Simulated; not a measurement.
# Angle-resolved view of the (001) face of hcp Os (6-atom slab)

How far below the vacuum do the levels of the (001) face of hcp Os (6-atom slab) lie, and where along the normal do they sit? Spin–orbit coupling is left out of the bands unless a step names it.

Method: DFT, PBEsol, plane-wave PAW, scalar-relativistic; PAW set soft_1.

### Step 1. The starting structure

Symmetry: P6_3/mmc, No. 194, hexagonal system. The conventional cell has a = 2.734 Å, b = 2.734 Å, c = 4.320 Å, α = 90.00°, β = 90.00°, γ = 120.00°. Nearest to Os lie 12 Os at 2.68 to 2.73 Å.

### Step 2. The crystal that the slab is cut from

The crystal itself, as given and without relaxation, is the reference for what the surface changes.

The input, input.yaml:

```yaml
crystal:
  lattice:
    - [2.7341, 0.0, 0.0]
    - [-1.36705, 2.3678000565, 0.0]
    - [0.0, 0.0, 4.3197]
  atoms:
    - { symbol: Os, position: [0.6666666667, 0.3333333333, 0.75] }
    - { symbol: Os, position: [0.3333333333, 0.6666666667, 0.25] }
kpoints:
  mp_grid: { grid: [12, 12, 6] }
scf:
  occupations: { method: fermi_dirac, width: 0.05 }
  n_extra_bands: 4
hamiltonian:
  xc: pbesol
  pseudopotentials: { kind: paw, paw: { folder: soft_1 }, xc_functional: pbe }
output:
  forces: true
  stress: true
```

Launch:

```sh
$ dft run input.yaml --threads 8 --pin off --max-ram 22528MiB --backend cpu --events-out ev --progress --plain --runs-dir out
```

Numbers of over 12 decimals in the logs are rounded to 6 here.

Output:

```text
scf.n_extra_bands = 4 over 16 filled bands (N_el = 32.0): the run solves 20 bands
Engine: dft, aarch64-unknown-linux-gnu
Pseudopotentials: kind: paw
Pseudopotential: Os, paw, valence charge 16, recommended cutoff 420 eV (normal), soft_1/Os.paw
Functional definition: PBEsol
  exchange = pbesol_x
  correlation = pbesol_c
Crystal: 2 atoms, lattice volume = 27.965 Å³
Basis set: ecut = 420 eV, 537 PW (Γ), exchange–correlation on 40×40×60 points (8 copies of the dense FFT grid, shifted against one another)
Bands: 20, of which v1, the nominal top of the filled ones, is band 16 counted from 1 (15 counted from 0)
Symmetry: 24 space group operations
Space group: P63/mmc (ITA 194), of the structure as read, at distance tolerance 3.0e-5 Å
k-points: 76 of 864
Non-local potential: Os, projectors of the file, l = 0: 3, l = 1: 2, l = 2: 2, l = 3: 1
PAW form: soft (Blöchl's): semilocal exchange-correlation on the pseudo side does not see the compensation charge
PAW frozen core: Os, regenerated for the run's functional, and the local potential with it (the file was generated under x = pbe(κ = 0.804, μ = 0.219515), c = pbe(β = 0.066725))
PAW one-centre angular grid: Os, 590 points (default); XC on 64 Gauss nodes
Initial density: superposition of atomic densities (chi_scale 0.1, normalization cell)
Initial wavefunctions: pseudopotential atomic-orbital guess
Functional: x = pbesol(κ = 0.804, μ = 0.123457), c = pbesol(β = 0.046)
SCF iter   1: F=—  HF=-22505.020817 eV  |F-HF|=—  |Δ(HF+E_count)|=         —  Δρ=6.32e-2  dr2=9.57e-1  ethr=3.10e-3  ⟨swp⟩=5.2  Hψ=6085  notcnv=0
preconditioner: auto → none  [metal: Δε(μ)=0.034 eV  Ē_g=7.103 eV  σ=0.050 eV  W_gap=0.16  n_scr=8 (ndim 8)  ℏωp=28.1 eV  f_vac=0.000  D(μ)=1.16/eV (n_scr^D=8)  sad-step TF]
SCF iter   2: F=—  HF=-22504.761731 eV  |F-HF|=—  |Δ(HF+E_count)|=   2.59e-1  Δρ=3.60e-2  dr2=2.97e-1  ethr=2.99e-3  ⟨swp⟩=2.0  Hψ=2400  notcnv=0  defer=9
SCF iter   3: F=—  HF=-22504.658404 eV  |F-HF|=—  |Δ(HF+E_count)|=   1.03e-1  Δρ=1.90e-3  dr2=3.89e-4  ethr=9.27e-4  ⟨swp⟩=2.0  Hψ=2394  notcnv=0  defer=9
SCF iter   4: F=—  HF=-22504.658349 eV  |F-HF|=—  |Δ(HF+E_count)|=   5.43e-5  Δρ=2.85e-4  dr2=1.60e-5  ethr=1.22e-6  ⟨swp⟩=2.1  Hψ=2727  notcnv=0  defer=9
SCF iter   5: F=—  HF=-22504.658360 eV  |F-HF|=—  |Δ(HF+E_count)|=   1.10e-5  Δρ=6.14e-5  dr2=3.53e-7  ethr=4.99e-8  ⟨swp⟩=2.1  Hψ=2202  notcnv=0  defer=9
SCF iter   6: F=-22504.658361 eV  HF=-22504.658361 eV  |F-HF|=1.55e-8  |Δ(HF+E_count)|=   1.70e-7  Δρ=1.30e-5  dr2=3.20e-8  ethr=3.13e-10  ⟨swp⟩=4.1  Hψ=5444  notcnv=0
SCF 1 converged in 6 iterations: F = -22504.658361 eV  dr2 = 3.20e-8
  greatest PAW one-centre occupation: 1.000 electrons in one spin orbital (limit 2), on the Os atom at site 1 (counted from 0), in its partial waves of l = 0
SCF converged after 6 iterations
Free energy (F): -22504.658361 eV
Harris-Foulkes:  -22504.658361 eV  (|F-HF|=1.55e-8)
Internal energy: -22504.648208 eV  (E = F + TS)
E sigma→0 (E₀):  -22504.653285 eV
Entropy (-TS):   -0.010152 eV (-5.076 meV/atom)
Fermi energy:    25.793853 eV
--- Per-component energies (eV) ---
  E_band       = -135.350878
  E_kinetic    = 984.396914
  E_local      = -1826.359180  (includes V_loc(G=0)·N_el)
  E_nonlocal   = 398.070826
  E_hartree    = 652.468754
  E_xc         = -465.566605
  E_vxc        = -492.466356  (∫ρ·V_xc dr)
  E_paw        = -17829.575504  (= ΣΔE_a)
  E_vpaw       = -503.923626  (= ΣTr[D̂ρ^β])
  E_aug_tail   = 0.000874  (compensation charges beyond the density's cutoff)
  E_ewald      = -4418.580283
  E_core_change = 0.495995  (= ΣΔE_core)
  E_smearing   = -0.010152  (= −TS)
  E_closure    = -0.000000  (closes the sum)
  Σ components = -22504.658361   (vs F -22504.658361, Δ=0.00e0)
--- Forces (eV/Å), atoms counted from 1 ---
  atom   1  Os     0.00000000     0.00000000     0.00000000
  atom   2  Os     0.00000000    -0.00000000     0.00000000
  max |Σ_I F_I| component: 1.11e-16 eV/Å
--- Stress (GPa, compression-positive) ---
       -3.179910       0.000000       0.000000
        0.000000      -3.179910      -0.000000
        0.000000      -0.000000      -1.820310
  P = ⅓ Tr σ = -2.7267 GPa (-27.267 kbar)
```

Elapsed: 0.48 s, on 8 threads of Arm Neoverse V1, shared host; peak memory 0.34 GiB; 2.1 s of CPU time.

Reading the cycles: dr2 is the Hartree energy of the density residual (eV), the measure of convergence; HF is the Harris–Foulkes estimate of the energy, which meets the free energy F at convergence.

This step gave:

```
free energy             : -22504.6584 eV
energy at zero smearing : -22504.6533 eV
smearing term TS        : 0.01015 eV
Fermi energy            : 25.79 eV
symmetry operations     : 24
pressure                : -2.727 GPa
```

At -2.7 GPa the cell is away from the equilibrium volume of this level: left free, it would shrink.

### Step 3. Relaxation

System of this step: Os. The cell holds 6 atoms: 6 Os. Its edges and angles: a = 2.734 Å, b = 2.734 Å, c = 26.799 Å, α = 90.0°, β = 90.0°, γ = 120.0°. It derives from Os. How the cell was made: stoichiometric; both faces alike. Regions: L1, 1 atom (1 Os); L2, 1 atom (1 Os); L3, 1 atom (1 Os); mid, 1 atom (1 Os); rest, 2 atoms (2 Os). Vacuum lies along c.

The cut or typed positions aren't at rest, and spectra shift with geometry, so the relaxation comes first. 2 atoms are held to stand for the bulk.

The input, input.yaml:

```yaml
crystal:
  lattice:
    - [2.7341, 0.0, 0.0]
    - [-1.36705, 2.3678000565, 0.0]
    - [0.0, 0.0, 26.79925]
  atoms:
    - { symbol: Os, position: [0.666666667, 0.333333333, 0.701484183] }
    - { symbol: Os, position: [0.333333333, 0.666666667, 0.62089051] }
    - { symbol: Os, position: [0.666666667, 0.333333333, 0.540296837] }
    - { symbol: Os, position: [0.333333333, 0.666666667, 0.459703163] }
    - { symbol: Os, position: [0.666666667, 0.333333333, 0.37910949] }
    - { symbol: Os, position: [0.333333333, 0.666666667, 0.298515817] }
kpoints:
  mp_grid: { grid: [12, 12, 1] }
scf:
  occupations: { method: fermi_dirac, width: 0.05 }
  n_extra_bands: 8
hamiltonian:
  xc: pbesol
  pseudopotentials: { kind: paw, paw: { folder: soft_1 }, xc_functional: pbe }
output:
  forces: true
  write_potential: true
  volumetric_format: []
relax:
  f_tol: 0.03
  max_steps: 45
  constraints: [{ sites: [2, 3] }]
```

Output:

```text
[...]
Crystal: 6 atoms, lattice volume = 173.493 Å³
Basis set: ecut = 420 eV, 3419 PW (Γ), exchange–correlation on 40×40×360 points (8 copies of the dense FFT grid, shifted against one another)
Bands: 56, of which v1, the nominal top of the filled ones, is band 48 counted from 1 (47 counted from 0)
Symmetry: 12 space group operations
[...]
k-points: 19 of 144
[...]
SCF iter   1: F=—  HF=-67512.619735 eV  |F-HF|=—  |Δ(HF+E_count)|=         —  Δρ=4.55e-2  dr2=7.13e0  ethr=3.10e-3  ⟨swp⟩=8.6  Hψ=4870  notcnv=0
[...]
SCF iter   8: F=-67511.147388 eV  HF=-67511.147385 eV  |F-HF|=2.77e-6  |Δ(HF+E_count)|=   3.99e-6  Δρ=3.28e-5  dr2=1.12e-6  ethr=2.34e-8  ⟨swp⟩=14.1  Hψ=10479  notcnv=0
SCF 1 converged in 8 iterations: F = -67511.147388 eV  dr2 = 1.12e-6
[...]
relax step   1: F+E_penalty+E_count = -67511.14738795 eV  Δ(F+E_penalty+E_count) = +0.000e0 eV  max|allowed force component| = 1.237e0 eV/Å  Δτ_max = 0.0000 Å  (8 SCF iters, dr2 threshold 2.25e-5 eV, accepted)
[...]
iter 1 solved again at ethr=2.05e-3 eV; its pass at ethr=3.10e-3 eV (dr2=1.96e0 eV) is discarded
[...]
SCF iter   7: F=-67511.077419 eV  HF=-67511.077419 eV  |F-HF|=9.14e-9  |Δ(HF+E_count)|=   7.14e-6  Δρ=3.37e-5  dr2=2.81e-6  ethr=2.50e-8  ⟨swp⟩=13.9  Hψ=10161  notcnv=0
SCF 2 converged in 7 iterations: F = -67511.077419 eV  dr2 = 2.81e-6
relax step   2: F+E_penalty+E_count = -67511.07741898 eV  Δ(F+E_penalty+E_count) = +6.997e-2 eV  max|allowed force component| = 1.925e0 eV/Å  Δτ_max = 0.1973 Å  (7 SCF iters, dr2 threshold 9.57e-5 eV, rejected (line search))
[...]
SCF iter   8: F=-67511.261376 eV  HF=-67511.261376 eV  |F-HF|=7.16e-9  |Δ(HF+E_count)|=   5.41e-7  Δρ=3.95e-6  dr2=4.63e-8  ethr=1.04e-10  ⟨swp⟩=12.5  Hψ=9227  notcnv=0
SCF 3 converged in 8 iterations: F = -67511.261376 eV  dr2 = 4.63e-8
relax step   3: F+E_penalty+E_count = -67511.26137580 eV  Δ(F+E_penalty+E_count) = -1.140e-1 eV  max|allowed force component| = 2.951e-1 eV/Å  Δτ_max = 0.0967 Å  (8 SCF iters, accepted)
[...]
relax step   4: F+E_penalty+E_count = -67511.26401375 eV  Δ(F+E_penalty+E_count) = -2.638e-3 eV  max|allowed force component| = 8.485e-2 eV/Å  Δτ_max = 0.0201 Å  (4 SCF iters, dr2 threshold 5.44e-6 eV, accepted)
SCF iter   1: F=—  HF=-67511.265132 eV  |F-HF|=—  |Δ(HF+E_count)|=         —  Δρ=7.65e-4  dr2=4.61e-3  ethr=3.00e-5  ⟨swp⟩=2.4  Hψ=2000  notcnv=0  defer=21
[...]
SCF iter   6: F=-67511.264850 eV  HF=-67511.264849 eV  |F-HF|=5.42e-8  |Δ(HF+E_count)|=   3.20e-7  Δρ=3.86e-6  dr2=4.43e-8  ethr=1.04e-10  ⟨swp⟩=12.1  Hψ=9092  notcnv=0
SCF 5 converged in 6 iterations: F = -67511.264850 eV  dr2 = 4.43e-8
relax step   5: F+E_penalty+E_count = -67511.26484954 eV  Δ(F+E_penalty+E_count) = -8.358e-4 eV  max|allowed force component| = 1.548e-3 eV/Å  Δτ_max = 0.0080 Å  (6 SCF iters, accepted)
NSCF: frozen V_eff on 19 k-points
the band table was solved once a step of the walk had ended and its energy, with any forces and stress, was formed, with the checks that follow a solve (5200 applications of the Hamiltonian). They found nothing against the state; the energy, forces and stress were not computed again (output.eigenvalues in the input reference)
WARN: The output density's exchange-correlation potential varies sharply where the density is thin. Do not read a vacuum level from v_tot or v_xc, or from such a field of the output density. On a cell that repeats whose density bears no net charge and no dipole along the vacuum's axis use v_es (v_loc + v_h of the components); under efield.dipole_correction with no amplitude use v_es + v_field, which holds any externa [...]
SCF converged after 6 iterations
Free energy (F): -67511.264850 eV
[...]
Internal energy: -67511.229628 eV  (E = F + TS)
E sigma→0 (E₀):  -67511.247239 eV
Entropy (-TS):   -0.035222 eV (-5.870 meV/atom)
Fermi energy:    9.734312 eV
[...]
--- Forces (eV/Å), atoms counted from 1 ---
  atom   1  Os     0.00000000    -0.00000000     0.00154793
  atom   2  Os    -0.00000000     0.00000000    -0.00006762
  atom   3  Os     0.00000000    -0.00000000     0.38963980
  atom   4  Os    -0.00000000     0.00000000    -0.38963980
  atom   5  Os    -0.00000000    -0.00000000     0.00006762
  atom   6  Os     0.00000000     0.00000000    -0.00154793
  max |Σ_I F_I| component: 1.03e-16 eV/Å
--- Band table (eV; the first three rows and the last of 19) ---
  k-point 0: bands = [... 44 lower, 7.3880, 7.3880, 7.8499, 8.5018, 8.5018, 9.2854, 9.2854, 9.5661, ... 4 higher]
  k-point 1: bands = [... 44 lower, 7.4444, 7.5876, 7.8819, 8.3288, 8.4238, 8.9268, 9.2118, 9.2135, ... 4 higher]
  k-point 2: bands = [... 44 lower, 7.6442, 7.8341, 7.9636, 8.1643, 8.3869, 8.6307, 9.0288, 9.2187, ... 4 higher]
  k-point 18: bands = [... 44 lower, 8.2553, 8.8459, 10.1233, 10.7469, 10.7469, 11.2715, 11.2715, 11.3198, ... 4 higher]
--- Relaxed structure (5 steps of the walk, 4 accepted, 0 SCFs on fresh bases) ---
  F+E_penalty+E_count = -67511.26484954 eV   max|allowed force component| = 1.548e-3 eV/Å
  atoms:
    - { symbol: Os, position: [0.666667, 0.333333, 0.697835] }
    - { symbol: Os, position: [0.333333, 0.666667, 0.620542] }
    - { symbol: Os, position: [0.666667, 0.333333, 0.540296837] }
    - { symbol: Os, position: [0.333333, 0.666667, 0.459703163] }
    - { symbol: Os, position: [0.666667, 0.333333, 0.379458] }
    - { symbol: Os, position: [0.333333, 0.666667, 0.302165] }
```

The job ended after 7.2 s (8 threads; peak memory 0.77 GiB; 53 s of CPU time).

The steps of the relaxation:

```tsv
step	energy less that of the first step (eV)	largest force component (eV/Å)
1	0.0000	1.2374
2	0.0700	1.9245
3	-0.1140	0.2951
4	-0.1166	0.0849
5	-0.1175	0.0015
```

Relaxation step 2 was tried and not accepted.

The run keeps the 12 symmetry operations that it works with, so distortions that break them were not tested.

The atoms that moved most (Å):

```tsv
atom	dx	dy	dz	length
Os1	0.000	0.000	-0.098	0.098
Os6	0.000	0.000	0.098	0.098
Os5	0.000	0.000	0.009	0.009
Os2	0.000	0.000	-0.009	0.009
```

Numbers from this step:

```yaml
free_energy: -67511.2648 eV
energy_at_zero_smearing: -67511.2472 eV
smearing_term_ts: 0.03522 eV
fermi_energy: 9.734 eV
symmetry_operations: 12
work_function_upper_face: 5.477 eV
work_function_lower_face: 5.477 eV
```

The relaxation ends 20 meV an atom lower, with a largest force component of 0.0015 eV/Å on the free atoms.

### Step 4. Bands by layer

This is the main run. States are solved along the surface zone's path and weighed by where they lie along the normal, since photoemission sees the top layers.

The input, input.yaml:

```yaml
crystal:
  lattice:
    - [2.7341, 0.0, 0.0]
    - [-1.36705, 2.3678000565, 0.0]
    - [0.0, 0.0, 26.79925]
  atoms:
    - { symbol: Os, position: [0.6666666667, 0.3333333333, 0.6978349406] }
    - { symbol: Os, position: [0.3333333333, 0.6666666667, 0.6205424063] }
    - { symbol: Os, position: [0.6666666667, 0.3333333333, 0.540296837] }
    - { symbol: Os, position: [0.3333333333, 0.6666666667, 0.459703163] }
    - { symbol: Os, position: [0.6666666667, 0.3333333333, 0.3794575937] }
    - { symbol: Os, position: [0.3333333333, 0.6666666667, 0.3021650594] }
kpoints:
  mp_grid: { grid: [18, 18, 1] }
scf:
  occupations: { method: fermi_dirac, width: 0.05 }
  n_extra_bands: 8
hamiltonian:
  xc: pbesol
  pseudopotentials: { kind: paw, paw: { folder: soft_1 }, xc_functional: pbe }
output:
  forces: true
  write_potential: true
  volumetric_format: []
  dos:
    projected: true
    de: 0.05
    e_range: [-30, 12]
    method: { smearing: { sigma: 0.15, scheme: gaussian } }
  eigenstates:
    kpoints:
      - [0.33333333, 0.33333333, 0.0]
      - [0.31666667, 0.31666667, 0.0]
      - [0.3, 0.3, 0.0]
      - [0.28333333, 0.28333333, 0.0]
      - [0.26666667, 0.26666667, 0.0]
      - [0.25, 0.25, 0.0]
      # [... 40 more points ...]
      - [0.36666667, 0.26666667, 0.0]
      - [0.35, 0.3, 0.0]
    e_range: [-8.0, 4.0]
    unfold:
      supercell_matrix: [[1, 0, 0], [0, 1, 0], [0, 0, 1]]
      layers:
        axis: 3
        edges: [0.152907, 0.41958, 0.41968, 0.58032, 0.58042, 0.847092]
```

Output:

```text
[...]
Crystal: 6 atoms, lattice volume = 173.493 Å³
Basis set: ecut = 420 eV, 3419 PW (Γ), exchange–correlation on 40×40×360 points (8 copies of the dense FFT grid, shifted against one another)
Bands: 56, of which v1, the nominal top of the filled ones, is band 48 counted from 1 (47 counted from 0)
Symmetry: 12 space group operations
[...]
k-points: 37 of 324
[...]
SCF iter   1: F=—  HF=-67512.819831 eV  |F-HF|=—  |Δ(HF+E_count)|=         —  Δρ=4.54e-2  dr2=8.62e0  ethr=3.10e-3  ⟨swp⟩=9.0  Hψ=9843  notcnv=0
[...]
SCF iter  10: F=-67511.274025 eV  HF=-67511.274025 eV  |F-HF|=1.61e-8  |Δ(HF+E_count)|=   2.65e-7  Δρ=3.20e-6  dr2=2.81e-8  ethr=1.04e-10  ⟨swp⟩=17.9  Hψ=19251  notcnv=0
SCF 1 converged in 10 iterations: F = -67511.274025 eV  dr2 = 2.81e-8
[...]
SCF converged after 10 iterations
Free energy (F): -67511.274025 eV
[...]
Internal energy: -67511.240767 eV  (E = F + TS)
E sigma→0 (E₀):  -67511.257396 eV
Entropy (-TS):   -0.033258 eV (-5.543 meV/atom)
Fermi energy:    9.749050 eV
[...]
--- Forces (eV/Å), atoms counted from 1 ---
  atom   1  Os     0.00000000    -0.00000000    -0.04718403
  atom   2  Os     0.00000000     0.00000000     0.03703462
  atom   3  Os     0.00000000    -0.00000000     0.34578356
  atom   4  Os     0.00000000     0.00000000    -0.34578356
  atom   5  Os     0.00000000    -0.00000000    -0.03703462
  atom   6  Os    -0.00000000     0.00000000     0.04718403
  max |Σ_I F_I| component: 3.70e-17 eV/Å
--- Band table (eV; the first three rows and the last of 37) ---
  k-point 0: bands = [... 44 lower, 7.4106, 7.4106, 7.8619, 8.5220, 8.5220, 9.3001, 9.3001, 9.5653, ... 4 higher]
  k-point 1: bands = [... 44 lower, 7.3704, 7.5002, 7.9105, 8.4441, 8.4776, 9.1724, 9.2634, 9.3622, ... 4 higher]
  k-point 2: bands = [... 44 lower, 7.5710, 7.7626, 7.8198, 8.2217, 8.4355, 8.6743, 9.0837, 9.1985, ... 4 higher]
  k-point 36: bands = [... 44 lower, 8.2895, 8.8644, 10.1374, 10.7506, 10.7506, 11.2999, 11.2999, 11.3386, ... 4 higher]
```

The job ended after 6.9 s (8 threads; peak memory 0.9 GiB; 52 s of CPU time).

This step gave:

```
free energy                                    : -67511.2740 eV
energy at zero smearing                        : -67511.2574 eV
smearing term TS                               : 0.03326 eV
Fermi energy                                   : 9.749 eV
zero of energy                                 : Fermi level
share of occupied states in no projected shell : 0.0244 of the occupied states in the window
DOS at the Fermi level                         : 4.047 states/eV/cell
work function, upper face                      : 5.442 eV
work function, lower face                      : 5.442 eV
```

A(k,E), total over k along the path and E. Zero: Fermi level.

Ten even steps from '_' (0.2 eV⁻¹) to '@' (11.4 eV⁻¹), each cell a mean:
```
--::..__..::--........______..........--==--..::....::------
..::::..__..::::....::::--::::......::==--........__........
......--::..::::........::::....::::--==............____....
______..::::::::::::::--::--::::::::==::..::......::..______
__________::::--::::----::------------......__..__......____
............::------::..::..::::::--....::......::::::......
::::..______..::------::::::------::......::::::..::::--::::
....::....::::--------::::::--====--::----------::::..::....
..::--==----::--++==++++++++++++++++==--::::::..::::::..::::
++======----::--==******##****++**++======::......::::----==
::....::--::----==++####**####**--::--==--::::::::..::::..::
====--::::----==----==%%@@@@++--------..........::....::====
....::--------::..--==::..::====::....____________::::::::..
____..::--::..::----..______..--==--::..............--::..__
--------::::::----..__________..::------::..____......::----
++++--------==--..________________::::::::::::::::::::::==++
==----------::..____________________..::::::------------====
++==--..::----::____________________..................----++
::--==++--::..::::______________..::--::....____....::----::
......::--....__::..__________..::....::--::::::::------....
________....__..__::..______..::..__....::::--------::______
__________....__..__::::::::::..__..__..::--------::________
```
Columns: k along the path (Å⁻¹) from 0 to 3.62; rows upwards: E (eV) from -7.7 to 1.19.

A(k,E), top over k along the path and E. Zero: Fermi level.

Values in eV⁻¹, 12 rows by 16 columns, each cell a mean:
```
1.24 0.79 0.54 1.04 0.68 0.63 0.66 0.64 0.62 0.65 1.62 1.08 0.82 0.73 1.19 1.26
0.51 0.87 1.06 0.92 0.98 0.77 1.15 0.92 0.84 1.28 1.24 0.67 0.72 0.73 0.33 0.49
0.41 0.30 0.61 1.18 1.15 1.41 1.27 1.44 1.21 1.31 0.71 0.78 0.54 0.79 0.58 0.43
0.70 0.50 0.41 0.97 1.53 1.28 0.86 1.03 1.41 0.93 0.90 0.83 0.79 0.78 1.20 0.71
1.11 1.58 1.32 1.17 1.79 1.82 1.77 1.83 2.14 2.12 1.38 1.05 0.93 0.97 0.93 1.14
1.57 1.33 1.39 1.16 1.71 2.59 2.76 2.68 2.10 1.48 1.81 1.18 0.93 0.78 1.07 1.50
1.08 1.10 1.22 1.51 1.15 1.69 2.19 2.03 1.23 0.96 0.46 0.43 0.50 0.74 0.78 1.10
0.57 0.88 1.17 0.97 1.29 0.69 0.21 0.35 1.19 1.17 0.74 0.54 0.54 0.69 1.13 0.63
1.95 1.58 1.23 1.31 0.60 0.11 0.08 0.09 0.25 0.78 0.97 0.86 0.73 0.85 1.12 1.83
1.50 1.20 1.13 1.13 0.41 0.07 0.05 0.06 0.13 0.51 0.63 0.75 0.87 0.82 1.12 1.51
0.55 0.99 1.06 0.51 0.86 0.28 0.07 0.11 0.74 0.90 1.06 1.03 0.87 1.14 1.18 0.59
0.08 0.10 0.32 0.46 0.38 0.92 0.76 0.95 0.59 0.41 0.70 1.09 1.23 1.02 0.31 0.08
```
Columns: k along the path (Å⁻¹) from 0 to 3.62; rows upwards: E (eV) from -7.7 to 1.19.

[end of part 1 of 3]

[Logs are printed without paths, hosts, clocks, repeated set-up lines and the standing remarks that a program may print on its own settings, such as how far it seeks lower states.]

[Hosts, paths, dates, database ids (printed as entryN), source tags and the programs' standing remarks are cut or masked in the printed files.]

[Maps of the electrostatic potential energy from the program leave out the sawtooth potential of an applied field or a dipole correction, so their vacuum need not be flat; work functions include it.]
